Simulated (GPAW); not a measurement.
The S K edge of atom 1 in SiS2 (I-42d), with 2 Si at 2.13 Å (bent, 109°, site symmetry 2), was computed in 2 ways: full core hole (charged cell) and no core hole. Program and functional: GPAW, LDA, Gaussian full width 0.9 eV up to 4 eV, rising linearly to 3.5 eV at 25 eV; cells of 6 and 24 atoms (the run without a hole in the smaller).

Each run is counted from its own lowest empty level or Fermi level and scaled to a mean of 1 over its first 20 eV.

```csv
E (eV),run 1,run 2
-2.0,0.00,0.00
-1.0,0.01,0.00
0.0,2.10,0.13
1.0,1.53,1.61
2.0,0.96,1.50
3.0,0.95,1.08
4.0,0.86,1.01
5.0,0.98,1.05
6.0,1.02,1.06
7.0,1.21,1.21
8.0,0.91,1.13
9.0,0.77,0.88
10.0,0.80,0.81
11.0,0.78,0.84
12.0,0.86,0.85
13.0,0.83,0.88
14.0,0.82,0.86
15.0,0.92,0.86
16.0,1.04,0.90
17.0,1.01,0.95
18.0,0.91,0.96
19.0,0.86,0.94
20.0,0.83,0.90
21.0,0.80,0.88
22.0,0.78,0.84
23.0,0.77,0.80
24.0,0.76,0.76
25.0,0.76,0.75
26.0,0.77,0.75
27.0,0.75,0.75
28.0,0.72,0.73
29.0,0.69,0.71
```

Question: Which run is which?

Run 1: full core hole (charged cell) (area from −2 to 6 eV 8.0, main maxima 0.4 eV (3.04), 3.1 eV (0.95), 6.9 eV (1.22) and 16.3 eV (1.04)). Run 2: no core hole (area from −2 to 6 eV 6.9, main maxima 1.5 eV (1.84), 5.4 eV (1.11), 7.3 eV (1.24) and 17.8 eV (0.96)). With each curve scaled to its own mean, the area from −2 to 6 eV with the hole is 8.0 against 6.9, and the centre of weight from −1 to 20 eV moves by -0.6 eV, while the pattern of peaks shifts by -1.0 eV: the hole pulls the absorber's empty states down.

Measured cost of the runs behind these results (GPAW, LDA, SiS2, cutoff 430 eV), all on 4 MPI ranks of Arm Neoverse V1, shared host:

| run | atoms | k-mesh | spectrum's k-mesh | empty bands | core hole | wall time |
| --- | --- | --- | --- | --- | --- | --- |
| SCF | 6 | 5×5×5 | – | – | – | 23 s |
| core-level spectrum | 6 | 5×5×5 | 4×4×4 | 79 | – | 78 s |
| core-level spectrum | 24 | 2×2×2 | 2×2×2 | 306 | FCH | 9.1 min |

[Banner, clock and machine lines of the logs are left out without a mark of their own.]

[Logs are printed without paths, hosts, clocks, repeated set-up lines and the standing remarks that a program may print on its own settings, such as how far it seeks lower states.]

[Hosts, paths, dates, database ids (printed as entryN), source tags and the programs' standing remarks are cut or masked in the printed files.]

[Lists of maxima count a maximum above −3 eV only where it reaches 4 % of the highest in the window and stands out from its surroundings by 2 % of it (1.5 % where it reaches 55 %); shoulders and weaker maxima are passed over, and of the rest the first, up to two pre-edge ones and the few strongest are named.]
